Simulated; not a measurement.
# Os (P6_3/mmc, 2 atoms in the cell): energy less the reference against strain, fitted and tested on a withheld row

System: Os (P6_3/mmc, 2 atoms in the cell), 2 Os in the cell. From the study “Os (P6_3/mmc, 2 atoms in the cell): modes against uniaxial strain along c”.

Method: DFT LDA, scalar-relativistic, plane waves, PAW; PAW set soft_1. Settings shared by all rows: cutoff 420 eV. Spin-orbit coupling is left out, which can matter for the heavy elements here. The PAW files were made for PBE; the program adapts parts of them to the functional of the run, but their partial waves stay those of PBE, an approximation that was not tested in this session. Only the zone centre was solved, so an instability at another wavevector cannot show here.

Stress is positive in compression; energies are extrapolated to zero smearing, and E0 is that at rest; the edges not held and the atoms are relaxed in each cell; all runs use 18×18×12 k points and Methfessel-Paxton smearing of 0.2 eV.

The table, with one value held back:

| strain (%) | energy less the reference (meV/atom) |
| --- | --- |
| -4 | 56.53 |
| -3 | 31.18 |
| -2 | 13.68 |
| -1 | 3.42 |
| 0 | 0.00 |
| 1 | 3.27 |
| 2 | ? |
| 3 | 29.11 |
| 4 | 50.96 |

**Question.** Fit the rows given and predict the energy less the reference at strain = 2 %.

**Law.** Counted from rest, the energy starts with the square of the strain, and a cubic term holds the first anharmonic part. In symbols, E = c2 x² + c3 x³, x in %, with energy less the reference in meV/atom.

**Fit.** Least squares on 7 rows gives c2 = 3.3562 and c3 = -0.042668.

| strain (%) | computed | fit | computed − fit |
| --- | --- | --- | --- |
| -4 | 56.53 | 56.430 | 0.100 |
| -3 | 31.18 | 31.358 | -0.178 |
| -2 | 13.68 | 13.766 | -0.086 |
| -1 | 3.42 | 3.399 | 0.021 |
| 1 | 3.27 | 3.314 | -0.044 |
| 3 | 29.11 | 29.054 | 0.056 |
| 4 | 50.96 | 50.968 | -0.008 |

The cubic term is negative, so stretching costs less than compression of the same size.

**Prediction.** At strain = 2 % the law predicts 13.083 meV/atom. The computed value is 13.06 meV/atom, 0.023 below the prediction. The row lies between fitted rows, so this is an interpolation. The miss is smaller than the rms residual of the fit, 0.088.

Wall times in the study that this comes from, which may hold more runs than are used here (LDA, Os, 2 atoms, cutoff 420 eV), all on 4 threads of Arm Neoverse V1, shared host:

| run | k-mesh | runs | wall time |
| --- | --- | --- | --- |
| cell relaxation | 9×9×6 | 1 | 2.2 s |
| cell relaxation | 18×18×10 | 1 | 6.3 s |
| cell relaxation | 18×18×12 | 9 | 7.1 to 21 s each |
| DFPT phonons | 18×18×12 | 9 | 23 to 24 s each |

[Hosts, paths, dates, database ids (printed as entryN), source tags and the programs' standing remarks are cut or masked in the printed files.]
